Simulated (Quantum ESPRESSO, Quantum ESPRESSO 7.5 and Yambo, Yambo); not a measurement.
# PbS (Galena): G0W0 with Yambo, start to end

Aim: the G0W0 gap of PbS (Galena) on PBE, step by step.

Program: Quantum ESPRESSO 7.5 and Yambo 5.3.0. Level of theory: PBE and many-body steps on it, plane waves. Results are calculated unless marked as measured.

The database entry behind the starting cell differs from later determinations by our own check (about 0.1 % short), so it need not match the best structure at ambient conditions.

## (1) Starting point

Symmetry: Fm-3m, No. 225, cubic system. The conventional cell has a = 5.931 Å, b = 5.931 Å, c = 5.931 Å, α = 90.00°, β = 90.00°, γ = 90.00°. Pb has 6 S at 2.97 Å nearest. S has 6 Pb at 2.97 Å nearest. Farther neighbours and most contacts between anions are not listed.

The cell and positions come from the Crystallography Open Database and are kept as given unless a step says otherwise. Spin-orbit coupling is left out unless a step names it.

## (2) Ground state

This step: Quantum ESPRESSO 7.5; DFT, PBE, plane waves, norm-conserving pseudopotentials.

The ground-state density comes first.

The input, pw.in:

```
&control
  calculation = 'scf'
  prefix = 'x'
  outdir = 'o'
  pseudo_dir = 'pseudo'
/
&system
  ibrav = 0
  nat = 2
  ntyp = 2
  ecutwfc = 76.0
  nbnd = 19
  force_symmorphic = .true.
/
&electrons
  conv_thr = 1e-10
  electron_maxstep = 80
  mixing_beta = 0.5
/
ATOMIC_SPECIES
  Pb 207.2 Pb.upf
  S 32.06 S.upf
CELL_PARAMETERS angstrom
  0.0000000000 2.9657500000 2.9657500000
  2.9657500000 0.0000000000 2.9657500000
  2.9657500000 2.9657500000 0.0000000000
ATOMIC_POSITIONS crystal
  Pb 0.0000000000 0.0000000000 0.0000000000
  S 0.5000000000 0.5000000000 0.5000000000
K_POINTS automatic
  6 6 6 0 0 0
```

Run with:

```sh
> OMP_NUM_THREADS=1 mpirun -n 4 pw.x -nk 4 -in pw.in > pw.out
```

Output:

```text
Program PWSCF v.7.5 starts

     This program is part of the open-source Quantum ESPRESSO suite
     for quantum simulation of materials; please cite
         "P. Giannozzi et al., J. Phys.:Condens. Matter 21 395502 (2009);
         "P. Giannozzi et al., J. Phys.:Condens. Matter 29 465901 (2017);
         "P. Giannozzi et al., J. Chem. Phys. 152 154105 (2020);
     in publications or presentations arising from this work. More details at
     Message from routine setup:
     using ibrav=0 with symmetry is DISCOURAGED, use correct ibrav instead

     G-vector sticks info

     bravais-lattice index     =            0
     lattice parameter (alat)  =       7.9259  a.u.
     unit-cell volume          =     352.0710 (a.u.)^3
     number of atoms/cell      =            2
     number of atomic types    =            2
     number of electrons       =        28.00
     number of Kohn-Sham states=           19
     kinetic-energy cutoff     =      76.0000  Ry
     charge density cutoff     =     304.0000  Ry
     scf convergence threshold =      1.0E-10
     mixing beta               =       0.5000
     number of iterations used =            8  plain     mixing
     Exchange-correlation= PBE
                           (   1   4   3   4   0   0   0)

     celldm(1)=   7.925897  celldm(2)=   0.000000  celldm(3)=   0.000000
     celldm(4)=   0.000000  celldm(5)=   0.000000  celldm(6)=   0.000000

     crystal axes: (cart. coord. in units of alat)
               a(1) = (   0.000000   0.707107   0.707107 )
               a(2) = (   0.707107   0.000000   0.707107 )
               a(3) = (   0.707107   0.707107   0.000000 )

     reciprocal axes: (cart. coord. in units 2 pi/alat)
               b(1) = ( -0.707107  0.707107  0.707107 )
               b(2) = (  0.707107 -0.707107  0.707107 )
               b(3) = (  0.707107  0.707107 -0.707107 )
     Pseudo is Norm-conserving + core correction, Zval = 22.0
     Generated using ONCVPSP code by D. R. Hamann
     Using radial grid of 1692 points,  7 beta functions with:
     Pseudo is Norm-conserving + core correction, Zval =  6.0
     Generated using ONCVPSP code by D. R. Hamann
     Using radial grid of 1146 points,  6 beta functions with:
     Pb               22.00   207.20000     Pb( 1.00)
     S                 6.00    32.06000     S ( 1.00)

     48 Sym. Ops., with inversion, found

   Cartesian axes

     site n.     atom                  positions (alat units)
         1        Pb     tau(   1) = (   0.0000000   0.0000000   0.0000000  )
         2        S      tau(   2) = (   0.7071068   0.7071068   0.7071068  )

     number of k points=    16
                       cart. coord. in units 2pi/alat
        k(    1) = (   0.0000000   0.0000000   0.0000000), wk =   0.0092593
        k(    2) = (   0.1178511   0.1178511  -0.1178511), wk =   0.0740741
        k(    3) = (   0.2357023   0.2357023  -0.2357023), wk =   0.0740741
        k(    4) = (  -0.3535534  -0.3535534   0.3535534), wk =   0.0370370
        k(    5) = (   0.2357023   0.0000000  -0.0000000), wk =   0.0555556
        k(    6) = (   0.3535534   0.1178511  -0.1178511), wk =   0.2222222
        k(    7) = (  -0.2357023  -0.4714045   0.4714045), wk =   0.2222222
        k(    8) = (  -0.1178511  -0.3535534   0.3535534), wk =   0.2222222
        k(    9) = (   0.0000000  -0.2357023   0.2357023), wk =   0.1111111
        k(   10) = (   0.4714045   0.0000000  -0.0000000), wk =   0.0555556
     [... 4 further rows ...]
        k(   15) = (  -0.1178511  -0.3535534   0.5892557), wk =   0.2222222
        k(   16) = (  -0.7071068   0.2357023   0.0000000), wk =   0.1111111

     Dense  grid:    31283 G-vectors     FFT dimensions: (  45,  45,  45)

     Initial potential from superposition of free atoms

     starting charge      27.9978, renormalised to      28.0000
     Starting wfcs are   17 randomized atomic wfcs +    2 random wfcs

     per-process dynamical memory:    29.9 Mb

     Self-consistent Calculation

     iteration #  1     ecut=    76.00 Ry     beta= 0.50

     Threshold (ethr) on eigenvalues was too large:
     Diagonalizing with lowered threshold

     total energy              =    -441.68971311 Ry
     estimated scf accuracy    <       0.12693925 Ry

     iteration #  2     ecut=    76.00 Ry     beta= 0.50

     total energy              =    -441.72421095 Ry
     estimated scf accuracy    <       0.01814854 Ry

     iteration #  3     ecut=    76.00 Ry     beta= 0.50

     total energy              =    -441.72772253 Ry
     estimated scf accuracy    <       0.00100071 Ry

     iteration #  4     ecut=    76.00 Ry     beta= 0.50

     total energy              =    -441.72778931 Ry
     estimated scf accuracy    <       0.00002125 Ry

     iteration #  5     ecut=    76.00 Ry     beta= 0.50

     total energy              =    -441.72779597 Ry
     estimated scf accuracy    <       0.00000316 Ry

     iteration #  6     ecut=    76.00 Ry     beta= 0.50

     total energy              =    -441.72779615 Ry
     estimated scf accuracy    <       0.00000080 Ry

     iteration #  7     ecut=    76.00 Ry     beta= 0.50

     total energy              =    -441.72779626 Ry
     estimated scf accuracy    <       0.00000005 Ry

     iteration #  8     ecut=    76.00 Ry     beta= 0.50

     total energy              =    -441.72779627 Ry
     estimated scf accuracy    <          1.8E-09 Ry

     iteration #  9     ecut=    76.00 Ry     beta= 0.50

     total energy              =    -441.72779627 Ry
     estimated scf accuracy    <          1.7E-10 Ry

     iteration # 10     ecut=    76.00 Ry     beta= 0.50

     End of self-consistent calculation

          k = 0.0000 0.0000 0.0000 (  3839 PWs)   bands (ev):

  -129.8088 -71.4990 -71.4990 -71.4990  -6.9200  -6.9200  -6.9200  -6.9039
    -6.9039  -3.6873   3.8699   7.7371   7.7371   7.7371  15.1248  15.1248
    15.1248  16.6175  16.6175

          k = 0.1179 0.1179-0.1179 (  3906 PWs)   bands (ev):

  -129.8090 -71.4990 -71.4990 -71.4990  -6.9188  -6.9177  -6.9177  -6.9025
    -6.9025  -3.4540   3.1215   7.8106   7.8106   8.2868  13.3255  13.9257
    13.9257  16.5825  17.2199

          k = 0.2357 0.2357-0.2357 (  3897 PWs)   bands (ev):

  -129.8090 -71.4991 -71.4990 -71.4990  -6.9304  -6.9304  -6.9173  -6.8823
    -6.8823  -2.8625   1.7807   8.0004   8.0004   9.1754  11.3839  12.4669
    12.4669  17.2781  18.6083

          k =-0.3536-0.3536 0.3536 (  3906 PWs)   bands (ev):

     [... further k-points ...]

     highest occupied, lowest unoccupied level (ev):     9.9081   10.2763

!    total energy              =    -441.72779627 Ry
     estimated scf accuracy    <          3.9E-11 Ry

     The total energy is the sum of the following terms:
     one-electron contribution =    -258.46292381 Ry
     hartree contribution      =     129.44472289 Ry
     xc contribution           =     -74.34407730 Ry
     ewald contribution        =    -238.36551806 Ry

     convergence has been achieved in  10 iterations

     XML data file, charge density, pseudopotentials, collected wavefunctions

=------------------------------------------------------------------------------=
   JOB DONE.
=------------------------------------------------------------------------------=
```

Run time: 8.5 s. Hardware: 4 MPI ranks of Intel Xeon Platinum 8259CL at 2.50GHz (Skylake/Cascade Lake), shared host; peak memory 0.3 GiB; 33 s of CPU time.

This step gave:

```
total energy               : -6010.0128 eV
gap                        : 0.3682 eV
k of the valence top       : 0, 0, -0.5
k of the conduction bottom : 0, 0, -0.5
least direct gap           : 0.3682 eV
```

The gap is direct, at (0.000, 0.000, -0.500).

## (3) Bands along the symmetry lines

Levels along a band path, at the cheap level, show where the edges lie and whether the meshes to come will hold them.

The input, pw.in:

```
&control
  calculation = 'bands'
  prefix = 'x'
  outdir = 'o'
  pseudo_dir = 'pseudo'
/
&system
  ibrav = 0
  nat = 2
  ntyp = 2
  ecutwfc = 76.0
  nbnd = 20
  force_symmorphic = .true.
/
&electrons
  conv_thr = 1e-9
  electron_maxstep = 80
  diago_full_acc = .true.
  diago_thr_init = 5e-6
/
ATOMIC_SPECIES
  Pb 207.2 Pb.upf
  S 32.06 S.upf
CELL_PARAMETERS angstrom
  0.0000000000 2.9657500000 2.9657500000
  2.9657500000 0.0000000000 2.9657500000
  2.9657500000 2.9657500000 0.0000000000
ATOMIC_POSITIONS crystal
  Pb 0.0000000000 0.0000000000 0.0000000000
  S 0.5000000000 0.5000000000 0.5000000000
K_POINTS crystal
  50
  0.00000000 0.00000000 0.00000000 1
  0.06250000 0.00000000 0.06250000 1
  0.12500000 0.00000000 0.12500000 1
  0.18750000 0.00000000 0.18750000 1
  0.25000000 0.00000000 0.25000000 1
  0.31250000 0.00000000 0.31250000 1
  0.37500000 0.00000000 0.37500000 1
  0.43750000 0.00000000 0.43750000 1
  0.50000000 0.00000000 0.50000000 1
  0.51562500 0.03125000 0.51562500 1
  0.53125000 0.06250000 0.53125000 1
  0.54687500 0.09375000 0.54687500 1
  0.56250000 0.12500000 0.56250000 1
  0.57812500 0.15625000 0.57812500 1
  0.59375000 0.18750000 0.59375000 1
  0.60937500 0.21875000 0.60937500 1
  0.62500000 0.25000000 0.62500000 1
  0.37500000 0.37500000 0.75000000 1
  0.32812500 0.32812500 0.65625000 1
  0.28125000 0.28125000 0.56250000 1
  0.23437500 0.23437500 0.46875000 1
  0.18750000 0.18750000 0.37500000 1
  0.14062500 0.14062500 0.28125000 1
  0.09375000 0.09375000 0.18750000 1
  0.04687500 0.04687500 0.09375000 1
  0.00000000 0.00000000 0.00000000 1
  0.06250000 0.06250000 0.06250000 1
  0.12500000 0.12500000 0.12500000 1
  0.18750000 0.18750000 0.18750000 1
  0.25000000 0.25000000 0.25000000 1
  0.31250000 0.31250000 0.31250000 1
  0.37500000 0.37500000 0.37500000 1
  0.43750000 0.43750000 0.43750000 1
  0.50000000 0.50000000 0.50000000 1
  0.50000000 0.46875000 0.53125000 1
  0.50000000 0.43750000 0.56250000 1
  0.50000000 0.40625000 0.59375000 1
  0.50000000 0.37500000 0.62500000 1
  0.50000000 0.34375000 0.65625000 1
  0.50000000 0.31250000 0.68750000 1
  0.50000000 0.28125000 0.71875000 1
  0.50000000 0.25000000 0.75000000 1
  0.50000000 0.21875000 0.71875000 1
  0.50000000 0.18750000 0.68750000 1
  0.50000000 0.15625000 0.65625000 1
  0.50000000 0.12500000 0.62500000 1
  0.50000000 0.09375000 0.59375000 1
  0.50000000 0.06250000 0.56250000 1
  0.50000000 0.03125000 0.53125000 1
  0.50000000 0.00000000 0.50000000 1
```

Output:

```text
[banner, memory and clock lines left out]
Program PWSCF v.7.5 starts

     Atomic positions and unit cell read from directory:
     o/x.save/

     Message from routine setup:
     using ibrav=0 with symmetry is DISCOURAGED, use correct ibrav instead

     G-vector sticks info

     bravais-lattice index     =            0
     lattice parameter (alat)  =       7.9259  a.u.
     unit-cell volume          =     352.0710 (a.u.)^3
     number of atoms/cell      =            2
     number of atomic types    =            2
     number of electrons       =        28.00
     number of Kohn-Sham states=           20
     kinetic-energy cutoff     =      76.0000  Ry
     charge density cutoff     =     304.0000  Ry
     Exchange-correlation= PBE
                           (   1   4   3   4   0   0   0)

     celldm(1)=   7.925897  celldm(2)=   0.000000  celldm(3)=   0.000000
     celldm(4)=   0.000000  celldm(5)=   0.000000  celldm(6)=   0.000000

     crystal axes: (cart. coord. in units of alat)
               a(1) = (   0.000000   0.707107   0.707107 )
               a(2) = (   0.707107   0.000000   0.707107 )
               a(3) = (   0.707107   0.707107   0.000000 )

     reciprocal axes: (cart. coord. in units 2 pi/alat)
               b(1) = ( -0.707107  0.707107  0.707107 )
               b(2) = (  0.707107 -0.707107  0.707107 )
               b(3) = (  0.707107  0.707107 -0.707107 )
     Pseudo is Norm-conserving + core correction, Zval = 22.0
     Generated using ONCVPSP code by D. R. Hamann
     Using radial grid of 1692 points,  7 beta functions with:
     Pseudo is Norm-conserving + core correction, Zval =  6.0
     Generated using ONCVPSP code by D. R. Hamann
     Using radial grid of 1146 points,  6 beta functions with:
     Pb               22.00   207.20000     Pb( 1.00)
     S                 6.00    32.06000     S ( 1.00)

     48 Sym. Ops., with inversion, found

   Cartesian axes

     site n.     atom                  positions (alat units)
         1        Pb     tau(   1) = (   0.0000000   0.0000000   0.0000000  )
         2        S      tau(   2) = (   0.7071068   0.7071068   0.7071068  )

     number of k points=    50
                       cart. coord. in units 2pi/alat
        k(    1) = (   0.0000000   0.0000000   0.0000000), wk =   0.0400000
        k(    2) = (   0.0000000   0.0883883   0.0000000), wk =   0.0400000
        k(    3) = (   0.0000000   0.1767767   0.0000000), wk =   0.0400000
[...]
[... 38 further rows ...]
        k(   49) = (   0.0441942   0.7071068   0.0000000), wk =   0.0400000
        k(   50) = (   0.0000000   0.7071068   0.0000000), wk =   0.0400000

     Dense  grid:    31283 G-vectors     FFT dimensions: (  45,  45,  45)

     The potential is recalculated from file :
     o/x.save/charge-density

     Starting wfcs are   17 randomized atomic wfcs +    3 random wfcs

     Band Structure Calculation

     End of band structure calculation

          k = 0.0000 0.0000 0.0000 (  3839 PWs)   bands (ev):

  -129.8090 -71.4991 -71.4991 -71.4991  -6.9201  -6.9201  -6.9201  -6.9040
    -6.9040  -3.6873   3.8699   7.7371   7.7371   7.7371  15.1248  15.1248
    15.1248  16.6175  16.6175  16.6175

          k = 0.0000 0.0884 0.0000 (  3895 PWs)   bands (ev):

  -129.8091 -71.4991 -71.4991 -71.4991  -6.9210  -6.9179  -6.9179  -6.9068
[...]
14.9810  16.2937  16.9674  16.9675

          k = 0.0000 0.1768 0.0000 (  3911 PWs)   bands (ev):

[...]
14.7880  15.7041  17.7622  17.7622

          k =-0.0000 0.2652 0.0000 (  3931 PWs)   bands (ev):

[...]
k = 0.0000 0.4419-0.0000 (  3956 PWs)   bands (ev):

[...]
k =-0.0000 0.5303 0.0000 (  3960 PWs)   bands (ev):

[...]
k = 0.0000 0.6187-0.0000 (  3952 PWs)   bands (ev):

[...]
k = 0.4640 0.4640-0.0000 (  3945 PWs)   bands (ev):

[...]
k = 0.3315 0.3315-0.0000 (  3931 PWs)   bands (ev):

[...]
k = 0.3094 0.7071-0.0000 (  3948 PWs)   bands (ev):

[...]
k = 0.2210 0.7071-0.0000 (  3946 PWs)   bands (ev):

[...]
k = 0.1768 0.7071-0.0000 (  3946 PWs)   bands (ev):

[...]
k = 0.0442 0.7071 0.0000 (  3950 PWs)   bands (ev):

[...]
15.4646  15.6381  21.0284  21.8408

          k = 0.0000 0.7071 0.0000 (  3940 PWs)   bands (ev):

  -129.8092 -71.4992 -71.4992 -71.4992  -7.0583  -6.9454  -6.8783  -6.8593
    -6.8593  -2.0170   2.7069   4.7152   6.4692   6.4692  13.7698  15.4837
    15.5933  15.5933  20.9544  22.0076

     XML data file, pseudopotentials, collected wavefunctions
```

It took 7.5 s on 4 MPI ranks; peak memory 0.26 GiB; 29 s of CPU time.

Numbers from this step:

```
gap                        : 0.3682 eV
k of the valence top       : 0.5, 0.5, 0.5
k of the conduction bottom : 0.5, 0.5, 0.5
least direct gap           : 0.3682 eV
```

The gap is 0.368 eV, as in the run before at this level.

The electronic bands at the labelled points (eV, zero at the top of the highest filled band):

```
    point  band 11  band 12  band 13  band 14  band 15  band 16  band 17  band 18
        Γ    -6.04    -2.17    -2.17    -2.17     5.22     5.22     5.22     6.71
  halfway    -7.23    -2.83    -2.83    -1.72     2.44     4.74     4.92     4.92
        X    -7.20    -5.19    -3.44    -3.44     3.86     5.58     5.69     5.69
  halfway    -7.47    -5.09    -3.31    -3.15     3.89     5.18     5.43     5.58
        U    -7.98    -4.77    -2.94    -2.48     3.33     4.13     5.05     6.22
jump to K    -7.98    -4.77    -2.94    -2.48     3.33     4.13     5.05     6.22
  halfway    -7.71    -3.10    -1.71    -0.59     1.48     2.51     4.14     7.58
        Γ    -6.04    -2.17    -2.17    -2.17     5.22     5.22     5.22     6.71
  halfway    -7.46    -2.01    -2.01    -1.17     2.36     3.22     3.22     6.86
        L    -8.85    -1.78    -1.78     0.00     0.37     1.96     1.96     8.67
  halfway    -8.48    -3.44    -3.01    -0.99     1.56     3.40     4.03     8.00
        W    -7.95    -4.42    -4.42    -1.03     2.19     4.66     4.66     8.16
  halfway    -7.62    -4.98    -3.76    -2.40     3.99     4.09     5.29     6.37
        X    -7.20    -5.19    -3.44    -3.44     3.86     5.58     5.69     5.69
```

The electronic bands as a text plot (rows in eV, shown from -8.0 to 6.4 only):

```
    6.1 |  ++            ++                                   ++
    5.5 |+   +    +++++++             ++                     ++++
    4.9 | ++++++++      ++++       +++  +                ++++ ++
    4.3 | +     +++      ++ +++++++  +   ++           +++  ++++
    3.7 |       ++ +++++++         ++      +         +++       ++
    3.1 |  ++             ++     ++        ++       ++      +
    2.5 |     ++           ++++++++         ++++  +++     ++
    1.9 |    +              ++               ++ ++++   +++
    1.3 |                     +++              +     ++
    0.7 |                                       + +++
    0.1 |                                       *+
   -0.5 |                     ***              *  ***
   -1.1 |  ***              **   **         ***      *******
   -1.7 | *   **           *  ********   ***********        *
   -2.3 |*****            ****     *********        **       *
   -2.9 |     ****     ****     ***                  **       **
   -3.5 |         *******     **                      **     ****
   -4.1 |         *         **                         *** **
   -4.7 |          **    ***                              ****
   -5.3 |            ****                                     ***
   -5.9 |**                           ***
   -6.5 |  **                      ***   **
   -7.1 |    ***** ****          **        *                   **
   -7.7 |         *    ****     *           ***          ******
         Γ           X  U|K            Γ         L        W     X
```

(Continued in part 2 of 3.)

[Paths, hosts, dates, memory and timing lines, banners, echoed tables and standing remarks are left out of the program output.]

[Logs are printed without paths, hosts, clocks, repeated set-up lines and the standing remarks that a program may print on its own settings, such as how far it seeks lower states.]

[Runs of the session that timed out or met a known fault of the program may be left out.]

[Hosts, paths, dates, database ids (printed as entryN), source tags and the programs' standing remarks are cut or masked in the printed files.]
